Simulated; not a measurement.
**Bands by layer and vacuum level of monolayer LaI3**

How far below the vacuum do the levels of monolayer LaI3 lie, and where along the normal do they sit?

Main program and level: unnamed code; DFT, PBEsol+U, plane-wave PAW, default files, scalar-relativistic, in the first sound run; inputs show where later runs differ.

## 1. The starting structure

It takes space group Cmcm (No. 63, orthorhombic). Conventional cell: a = 4.455 Å, b = 14.629 Å, c = 10.161 Å, α = 90.00°, β = 90.00°, γ = 90.00°. La has 8 I at 3.20 to 3.50 Å nearest. Nearest to I lie 3 La at 3.32 to 3.50 Å. Nearest to I lie 2 La at 3.20 Å. Farther neighbours and most contacts between anions are not listed.

## 2. The crystal that the slab is cut from

The crystal itself, as given and without relaxation, is the reference for what the surface changes.

File input.yaml:

```yaml
crystal:
  lattice:
    - [2.22761298, -7.314679965, 0.0]
    - [2.22761298, 7.314679965, 0.0]
    - [0.0, 0.0, 10.16118872]
  atoms:
    - { symbol: La, position: [0.7424548, 0.2575452, 0.25] }
    - { symbol: La, position: [0.2575452, 0.7424548, 0.75] }
    - { symbol: I, position: [0.35179458, 0.64820542, 0.43370428] }
    - { symbol: I, position: [0.64820542, 0.35179458, 0.56629572] }
    - { symbol: I, position: [0.91418347, 0.08581653, 0.75] }
    - { symbol: I, position: [0.08581653, 0.91418347, 0.25] }
    - { symbol: I, position: [0.35179458, 0.64820542, 0.06629572] }
    - { symbol: I, position: [0.64820542, 0.35179458, 0.93370428] }
kpoints:
  mp_grid: { grid: [6, 6, 4] }
scf:
  occupations: { method: fermi_dirac, width: 0.02 }
  n_extra_bands: 4
hamiltonian:
  xc: pbesol
  pseudopotentials: { kind: paw }
  hubbard:
    projectors: ortho-atomic
    sites: [{ species: La, l: f, u_eff: 6 }]
output:
  forces: true
  stress: true
```

The run is started by

```bash
> dft run input.yaml --threads 8 --pin off --max-ram 20480MiB --backend cpu --events-out ev --progress --plain --runs-dir out
```

Numbers of over 12 decimals in the logs are rounded to 6 here.

Output:

```text
scf.n_extra_bands = 4 over 62 filled bands (N_el = 124.0): the run solves 66 bands
Engine: dft, aarch64-unknown-linux-gnu
Pseudopotentials: kind: paw
Pseudopotential: La, paw, valence charge 11, recommended cutoff 420 eV (normal), La.paw
Pseudopotential: I, paw, valence charge 17, recommended cutoff 420 eV (normal), I.paw
Functional definition: PBEsol
  exchange = pbesol_x
  correlation = pbesol_c
Crystal: 8 atoms, lattice volume = 331.138 Å³
Basis set: ecut = 420 eV, 6503 PW (Γ), exchange–correlation on 108×108×144 points (8 copies of the dense FFT grid, shifted against one another)
Bands: 66, of which v1, the nominal top of the filled ones, is band 62 counted from 1 (61 counted from 0)
Symmetry: 8 space group operations
Space group: Cmcm (ITA 63), of the structure as read, at distance tolerance 6.9e-5 Å
k-points: 39 of 144
Non-local potential: La, projectors of the file, l = 0: 3, l = 1: 2, l = 2: 2, l = 3: 3
Non-local potential: I, projectors of the file, l = 0: 2, l = 1: 2, l = 2: 2, l = 3: 2
PAW form: soft (Blöchl's): semilocal exchange-correlation on the pseudo side does not see the compensation charge
PAW frozen core: La, regenerated for the run's functional, and the local potential with it (the file was generated under x = pbe(κ = 0.804, μ = 0.219515), c = pbe(β = 0.066725))
PAW frozen core: I, regenerated for the run's functional, and the local potential with it (the file was generated under x = pbe(κ = 0.804, μ = 0.219515), c = pbe(β = 0.066725))
PAW one-centre angular grid: La, 590 points (default); XC on 64 Gauss nodes
PAW one-centre angular grid: I, 590 points (default); XC on 64 Gauss nodes
Initial density: superposition of atomic densities (chi_scale 0.1, normalization cell, long waves of neutral atoms under a Hubbard term (reshape's long-wave potential 0.06 eV rms, cloud 3.46 Å wide))
Initial wavefunctions: pseudopotential atomic-orbital guess
Functional: x = pbesol(κ = 0.804, μ = 0.123457), c = pbesol(β = 0.046)
SCF iter   1: F=—  HF=-56934.685653 eV  |F-HF|=—  |Δ(HF+E_count)|=         —  Δρ=5.08e-2  dr2=4.29e1  ethr=3.10e-3  ⟨swp⟩=6.1  Hψ=9283  notcnv=0
preconditioner: auto → Resta (q_TF=auto, 2.316 Å⁻¹)  ε∞=8.0  [insulator: Δε(μ)=0.444 eV  Ē_g=5.333 eV  σ=0.020 eV  W_gap=1.00  n_scr=70 (ndim 8)  ℏωp=14.1 eV  f_vac=0.069  D(μ)=0.00/eV (n_scr^D=0)  ε∞_Penn≈8.0]
SCF iter   2: F=—  HF=-56928.001739 eV  |F-HF|=—  |Δ(HF+E_count)|=    6.68e0  Δρ=1.17e-2  dr2=1.83e0  ethr=3.10e-3  ⟨swp⟩=7.1  Hψ=7783  notcnv=0
SCF iter   3: F=—  HF=-56927.667108 eV  |F-HF|=—  |Δ(HF+E_count)|=   3.35e-1  Δρ=5.50e-3  dr2=3.71e-1  ethr=1.48e-3  ⟨swp⟩=3.8  Hψ=3736  notcnv=0
SCF iter   4: F=—  HF=-56927.595700 eV  |F-HF|=—  |Δ(HF+E_count)|=   7.14e-2  Δρ=1.65e-3  dr2=2.29e-2  ethr=3.00e-4  ⟨swp⟩=4.7  Hψ=4132  notcnv=0
SCF iter   5: F=—  HF=-56927.598470 eV  |F-HF|=—  |Δ(HF+E_count)|=   2.77e-3  Δρ=4.38e-4  dr2=1.55e-3  ethr=1.84e-5  ⟨swp⟩=2.9  Hψ=4085  notcnv=0
SCF iter   6: F=—  HF=-56927.600110 eV  |F-HF|=—  |Δ(HF+E_count)|=   1.64e-3  Δρ=1.82e-4  dr2=2.41e-4  ethr=1.25e-6  ⟨swp⟩=2.4  Hψ=4406  notcnv=0
SCF iter   7: F=—  HF=-56927.600415 eV  |F-HF|=—  |Δ(HF+E_count)|=   3.05e-4  Δρ=6.50e-5  dr2=2.24e-5  ethr=1.95e-7  ⟨swp⟩=2.5  Hψ=5350  notcnv=0
SCF iter   8: F=—  HF=-56927.600395 eV  |F-HF|=—  |Δ(HF+E_count)|=   2.00e-5  Δρ=1.83e-5  dr2=2.27e-6  ethr=1.80e-8  ⟨swp⟩=2.0  Hψ=4212  notcnv=0
SCF iter   9: F=—  HF=-56927.600398 eV  |F-HF|=—  |Δ(HF+E_count)|=   3.59e-6  Δρ=6.64e-6  dr2=3.40e-7  ethr=1.83e-9  ⟨swp⟩=2.0  Hψ=3439  notcnv=0
SCF iter  10: F=-56927.600399 eV  HF=-56927.600399 eV  |F-HF|=1.91e-8  |Δ(HF+E_count)|=   4.65e-7  Δρ=2.93e-6  dr2=6.12e-8  ethr=8.06e-11  ⟨swp⟩=5.0  Hψ=10760  notcnv=0
SCF 1 converged in 10 iterations: F = -56927.600399 eV  dr2 = 6.12e-8
  greatest PAW one-centre occupation: 0.999 electrons in one spin orbital (limit 2), on the I atom at site 5 (counted from 0), in its partial waves of l = 2
SCF converged after 10 iterations
Free energy (F): -56927.600399 eV
Harris-Foulkes:  -56927.600399 eV  (|F-HF|=1.91e-8)
Internal energy: -56927.600399 eV  (E = F + TS)
E sigma→0 (E₀):  -56927.600399 eV
Fermi energy:    6.867083 eV
--- Per-component energies (eV) ---
  E_band       = -2438.044170
  E_kinetic    = 1513.644207
  E_local      = -13309.195194  (includes V_loc(G=0)·N_el)
  E_nonlocal   = -342.187059
  E_hartree    = 6696.879033
  E_xc         = -1038.120859
  E_vxc        = -1062.813895  (∫ρ·V_xc dr)
  E_hubbard    = 0.533335  (on-site DFT+U / exact-exchange correction)
  E_vhub       = 0.529358  (the Hubbard potential's part of the band-sum identity)
  E_paw        = -39075.332469  (= ΣΔE_a)
  E_vpaw       = -2631.794759  (= ΣTr[D̂ρ^β])
  E_aug_tail   = 0.000081  (compensation charges beyond the density's cutoff)
  E_ewald      = -11376.633345
  E_core_change = 2.811871  (= ΣΔE_core)
  E_smearing   = -0.000000  (= −TS)
  E_closure    = 0.000000  (closes the sum)
  Σ components = -56927.600399   (vs F -56927.600399, Δ=0.00e0)
--- Forces (eV/Å), atoms counted from 1 ---
  atom   1  La     0.00000000    -0.01000419     0.00000000
  atom   2  La     0.00000000     0.01000419     0.00000000
  atom   3  I      0.00000000     0.10721076     0.02364899
  atom   4  I      0.00000000    -0.10721076    -0.02364899
  atom   5  I      0.00000000     0.05821187     0.00000000
  atom   6  I      0.00000000    -0.05821187     0.00000000
  atom   7  I      0.00000000     0.10721076    -0.02364899
  atom   8  I      0.00000000    -0.10721076     0.02364899
  max |Σ_I F_I| component: 3.47e-18 eV/Å
--- Stress (GPa, compression-positive) ---
       -1.160745       0.000000       0.000000
        0.000000      -0.680200       0.000000
        0.000000       0.000000      -1.292015
  P = ⅓ Tr σ = -1.0443 GPa (-10.443 kbar)
Occupation matrices written to <dir>
```

Wall time 10 s (8 threads of Arm Neoverse V2, shared host); peak memory 2.2 GiB; 73 s of CPU time.

This step gave:

```yaml
free_energy: -56927.6004 eV
fermi_energy: 6.867 eV
gap_by_band_count: 1.910 eV
symmetry_operations: 8
pressure: -1.044 GPa
```

Forces of up to 0.11 eV/Å remain, so this geometry is not at rest at this level.

## 3. Relaxing the atoms

System of this step: LaI3. The cell holds 8 atoms: 6 I and 2 La. Its edges and angles: a = 10.161 Å, b = 4.455 Å, c = 19.804 Å, α = 90.0°, β = 90.0°, γ = 90.0°. It derives from LaI3. How the cell was made: sheets cut from a layered crystal; 1 sheet. Regions: L1, 1 atom (1 I); L2, 2 atoms (2 I); L3, 2 atoms (2 La); in, 2 atoms (2 I); rest, 1 atom (1 I). Vacuum lies along c.

Levels and vacuum steps follow bond lengths, so the atoms are relaxed first. A dispersion term is on.

File input.yaml:

```yaml
crystal:
  lattice:
    - [10.16118872, 0.0, 0.0]
    - [0.0, 4.45522596, 0.0]
    - [0.0, 0.0, 19.8037981544]
  atoms:
    - { symbol: I, position: [0.75, 0.5, 0.621284769] }
    - { symbol: I, position: [0.06629572, 0.0, 0.575197169] }
    - { symbol: I, position: [0.43370428, 0.0, 0.575197169] }
    - { symbol: La, position: [0.75, 0.0, 0.505573751] }
    - { symbol: La, position: [0.25, 0.5, 0.494426249] }
    - { symbol: I, position: [0.93370428, 0.5, 0.424802831] }
    - { symbol: I, position: [0.56629572, 0.5, 0.424802831] }
    - { symbol: I, position: [0.25, 0.0, 0.378715231] }
kpoints:
  mp_grid: { grid: [2, 6, 1] }
scf:
  occupations: { method: fermi_dirac, width: 0.02 }
  n_extra_bands: 8
hamiltonian:
  xc: pbesol
  pseudopotentials: { kind: paw }
  dispersion: d3bj
  hubbard:
    projectors: ortho-atomic
    sites: [{ species: La, l: f, u_eff: 6 }]
output:
  forces: true
  write_potential: true
  volumetric_format: []
relax:
  f_tol: 0.03
  max_steps: 45
  cell: { fix: [c, alpha, beta] }
```

Output:

```text
[...]
Crystal: 8 atoms, lattice volume = 896.526 Å³
Basis set: ecut = 420 eV, 17521 PW (Γ), exchange–correlation on 144×60×270 points (8 copies of the dense FFT grid, shifted against one another)
Bands: 70, of which v1, the nominal top of the filled ones, is band 62 counted from 1 (61 counted from 0)
Symmetry: 8 space group operations
[...]
k-points: 8 of 12
[...]
iter 1 solved again at ethr=1.29e-3 eV; its pass at ethr=3.10e-3 eV (dr2=1.60e0 eV) is discarded
[...]
SCF iter   8: F=-56929.248157 eV  HF=-56929.248157 eV  |F-HF|=2.00e-7  |Δ(HF+E_count)|=   1.67e-6  Δρ=3.10e-6  dr2=9.77e-8  ethr=8.06e-11  ⟨swp⟩=10.5  Hψ=4715  notcnv=0
SCF 1 converged in 8 iterations: F = -56929.248157 eV  dr2 = 9.77e-8
[...]
relax step   1: F+E_penalty+E_count = -56929.24815720 eV  Δ(F+E_penalty+E_count) = +0.000e0 eV  max|allowed force component| = 1.597e-1 eV/Å  Δτ_max = 0.0000 Å  P = -0.619 GPa  Ω = 896.526 Å³  fix = [c, alpha, beta]  reactions: c -0.303 GPa  (8 SCF iters, dr2 threshold 1.00e-7 eV, accepted)
Crystal: 8 atoms, lattice volume = 861.805 Å³
Basis set: ecut = 420 eV, 16849 PW (Γ), exchange–correlation on 144×60×270 points (8 copies of the dense FFT grid, shifted against one another)
[...]
SCF iter   6: F=-56929.360862 eV  HF=-56929.360862 eV  |F-HF|=7.29e-8  |Δ(HF+E_count)|=   1.92e-6  Δρ=5.00e-6  dr2=4.37e-7  ethr=6.45e-10  ⟨swp⟩=12.5  Hψ=5239  notcnv=0
SCF 2 converged in 6 iterations: F = -56929.360862 eV  dr2 = 4.37e-7
  Residual-converged pass: ⟨swp⟩=1.0  Hψ=592  notcnv=0  max |occ|·‖R‖ = 7.1e-9 eV (tolerance 1.0e-8 eV)  dr2=4.37e-7  dr2_onsite=3.56e-8  max |Δocc| = 0.0e0
[...]
relax step   2: F+E_penalty+E_count = -56929.36086209 eV  Δ(F+E_penalty+E_count) = -1.127e-1 eV  max|allowed force component| = 7.324e-2 eV/Å  Δτ_max = 0.0181 Å  P = -0.091 GPa  Ω = 861.805 Å³  energy of the carried Pulay correction = +1.278e-3 eV  fix = [c, alpha, beta]  reactions: c +0.090 GPa  (6 SCF iters, dr2 threshold 8.00e-7 eV, accepted)
Crystal: 8 atoms, lattice volume = 835.703 Å³
Basis set: ecut = 420 eV, 16285 PW (Γ), exchange–correlation on 144×60×270 points (8 copies of the dense FFT grid, shifted against one another)
[...]
SCF iter   6: F=-56929.376850 eV  HF=-56929.376849 eV  |F-HF|=2.96e-7  |Δ(HF+E_count)|=   1.72e-6  Δρ=3.40e-6  dr2=1.82e-7  ethr=2.70e-10  ⟨swp⟩=12.1  Hψ=4622  notcnv=0
SCF 3 converged in 6 iterations: F = -56929.376850 eV  dr2 = 1.82e-7
[...]
relax step   3: F+E_penalty+E_count = -56929.37684963 eV  Δ(F+E_penalty+E_count) = -1.599e-2 eV  max|allowed force component| = 5.388e-2 eV/Å  Δτ_max = 0.0746 Å  P = -0.000 GPa  Ω = 835.703 Å³  energy of the carried Pulay correction = +2.272e-3 eV  fix = [c, alpha, beta]  reactions: c -0.089 GPa  (6 SCF iters, dr2 threshold 3.35e-7 eV, accepted)
[...]
relax step   4: F+E_penalty+E_count = -56929.38097043 eV  Δ(F+E_penalty+E_count) = -4.121e-3 eV  max|allowed force component| = 1.097e-2 eV/Å  Δτ_max = 0.0223 Å  P = +0.004 GPa  Ω = 842.318 Å³  energy of the carried Pulay correction = +2.017e-3 eV  fix = [c, alpha, beta]  reactions: c +0.004 GPa  (5 SCF iters, dr2 threshold 1.81e-7 eV, accepted)
[...]
SCF iter   1: F=—  HF=-56929.378871 eV  |F-HF|=—  |Δ(HF+E_count)|=         —  Δρ=2.74e-5  dr2=1.13e-6  ethr=1.48e-6  ⟨swp⟩=4.1  Hψ=4053  notcnv=0
eigensolver tolerance schedule: the retry pair's looser diagonalisation over-reported the residual by 1617.61 of it (diagonalisation noise at 3.39 of the residual, at the tolerance the schedule requests for it); recorded, not acted on — ethr = c·dr2/N_el stays at c = 1.0e-1
[...]
SCF iter   2: F=—  HF=-56929.378933 eV  |F-HF|=—  |Δ(HF+E_count)|=   6.23e-5  Δρ=1.33e-5  dr2=2.65e-7  ethr=9.14e-10  ⟨swp⟩=4.0  Hψ=1313  notcnv=0
[...]
SCF iter   6: F=-56929.378933 eV  HF=-56929.378933 eV  |F-HF|=3.64e-10  |Δ(HF+E_count)|=   2.63e-9  Δρ=5.43e-8  dr2=5.20e-11  ethr=1.00e-12  ⟨swp⟩=10.5  Hψ=3324  notcnv=0
SCF 5 converged in 6 iterations: F = -56929.378933 eV  dr2 = 5.20e-11
relax step   5: F+E_penalty+E_count = -56929.37893340 eV  Δ(F+E_penalty+E_count) = +2.037e-3 eV  max|allowed force component| = 1.095e-2 eV/Å  Δτ_max = 0.0000 Å  P = +0.004 GPa  Ω = 842.318 Å³  fix = [c, alpha, beta]  reactions: c +0.005 GPa  stress off target by 3.57e-2 GPa on what of the cell is left free  SCF on the basis re-selected at this cell (its energy is not comparable with the rows above)  (6 SCF iters)
basis re-selected at this cell: Δ(F+E_penalty+E_count) = +2.037e-3 eV, ΔP = +0.000 GPa vs the last step (what re-selecting the basis moved, of the pressure what is left beyond the Pulay correction that the steps carried, after the strain that the cell walked since its last selection, with what the two solves' SCF thresholds leave and, on support functions, any second-order correction that the steps lacked; it is no m [...]
SCF converged after 6 iterations
Free energy (F): -56929.378933 eV
[...]
Internal energy: -56929.378933 eV  (E = F + TS)
E sigma→0 (E₀):  -56929.378933 eV
Fermi energy:    -0.286444 eV
[...]
--- Forces (eV/Å), atoms counted from 1 ---
  atom   1  I     -0.00000000     0.00000000     0.00036710
  atom   2  I      0.00416773    -0.00000000     0.00782518
  atom   3  I     -0.00416773    -0.00000000     0.00782518
  atom   4  La     0.00000000     0.00000000     0.01094629
  atom   5  La     0.00000000     0.00000000    -0.01094629
  atom   6  I     -0.00416773    -0.00000000    -0.00782518
  atom   7  I      0.00416773     0.00000000    -0.00782518
  atom   8  I     -0.00000000     0.00000000    -0.00036710
  max |Σ_I F_I| component: 2.39e-18 eV/Å
--- Stress (GPa, compression-positive) ---
       -0.029415       0.000000       0.000000
        0.000000       0.035738       0.000000
        0.000000       0.000000       0.004533
  P = ⅓ Tr σ = 0.0036 GPa (0.036 kbar)
--- Band table (eV; the first three rows and the last of 8) ---
  k-point 0: bands = [... 58 lower, -1.9938, -1.7346, -1.5263, -1.2636, 0.6899, 0.8493, 1.3477, 1.8587, ... 4 higher]
  k-point 1: bands = [... 58 lower, -2.1939, -2.0287, -1.7346, -1.3414, 0.9789, 1.2436, 1.4925, 2.0651, ... 4 higher]
  k-point 2: bands = [... 58 lower, -2.2587, -2.2353, -2.0574, -1.6514, 1.5647, 1.9598, 2.0661, 2.1748, ... 4 higher]
  k-point 7: bands = [... 58 lower, -2.5592, -2.5592, -1.9593, -1.9593, 2.0589, 2.0589, 2.1915, 2.1915, ... 4 higher]
Occupation matrices written to <dir>
--- Relaxed structure (4 steps of the walk, 4 accepted, 1 SCFs on fresh bases) ---
  F+E_penalty+E_count = -56929.37893340 eV   max|allowed force component| = 1.095e-2 eV/Å   (the final SCF, on the basis selected at the relaxed cell)
  cell:  # Å, volume = 842.3176 Å³
    - [9.878690, 0, 0]
    - [0, 4.305544, 0]
    - [0, 0, 19.8037981544]
  atoms:
    - { symbol: I, position: [0.750000, 0.5, 0.624216] }
    - { symbol: I, position: [0.064111, 0, 0.575198] }
    - { symbol: I, position: [0.435889, 0, 0.575198] }
    - { symbol: La, position: [0.750000, 0, 0.506994] }
    - { symbol: La, position: [0.25, 0.5, 0.493006] }
    - { symbol: I, position: [0.935889, 0.5, 0.424802] }
    - { symbol: I, position: [0.564111, 0.5, 0.424802] }
    - { symbol: I, position: [0.25, 0, 0.375784] }
```

Run time: 28 s. Hardware: 8 threads; peak memory 2.8 GiB.

Relaxation path:

```csv
step,energy less that of the first step (eV),largest force component (eV/Å),pressure (GPa),volume (Å³)
1,0.0000,0.1597,-0.62,896.53
2,-0.1127,0.0732,-0.09,861.81
3,-0.1287,0.0539,0.00,835.70
4,-0.1328,0.0110,0.00,842.32
5*,-0.1308,0.0109,0.00,842.32
```

Relaxation steps marked * repeat the geometry before them on a plane-wave basis chosen anew for their cell, so energy and pressure can jump there.

The run keeps the 8 symmetry operations that it works with, so distortions that break them were not tested.

```csv
cell as run,before,after,change
a (Å),10.161,9.879,-2.8 %
b (Å),4.455,4.306,-3.4 %
```

The atoms that moved most (Å, along periodic axes as changes of fractional coordinates times the final cell, across vacuum about the mean position):

```csv
atom,dx,dy,dz,length
I1,0.000,0.000,0.058,0.058
I8,0.000,0.000,-0.058,0.058
La4,0.000,0.000,0.028,0.028
La5,0.000,0.000,-0.028,0.028
I6,0.022,0.000,0.000,0.022
I2,-0.022,0.000,0.000,0.022
I3,0.022,0.000,0.000,0.022
I7,-0.022,0.000,0.000,0.022
```

A gap read on the k-mesh alone can miss the band edges.

This step gave:

- free energy: -56929.3789 eV
- Fermi energy: -0.2864 eV
- pressure: 0.003619 GPa
- gap on the k-mesh: 1.954 eV
- ionisation potential, upper face: 5.920 eV
- upper vacuum level less the lowest empty level (Kohn–Sham affinity): 3.966 eV
- ionisation potential, lower face: 5.920 eV

The relaxation ends with a largest force component of 0.011 eV/Å.

(Continued in part 2 of 3.)

[Logs are printed without paths, hosts, clocks, repeated set-up lines and the standing remarks that a program may print on its own settings, such as how far it seeks lower states.]

[Hosts, paths, dates, database ids (printed as entryN), source tags and the programs' standing remarks are cut or masked in the printed files.]

[Maps of the electrostatic potential energy from the program leave out the sawtooth potential of an applied field or a dipole correction, so their vacuum need not be flat; work functions include it.]
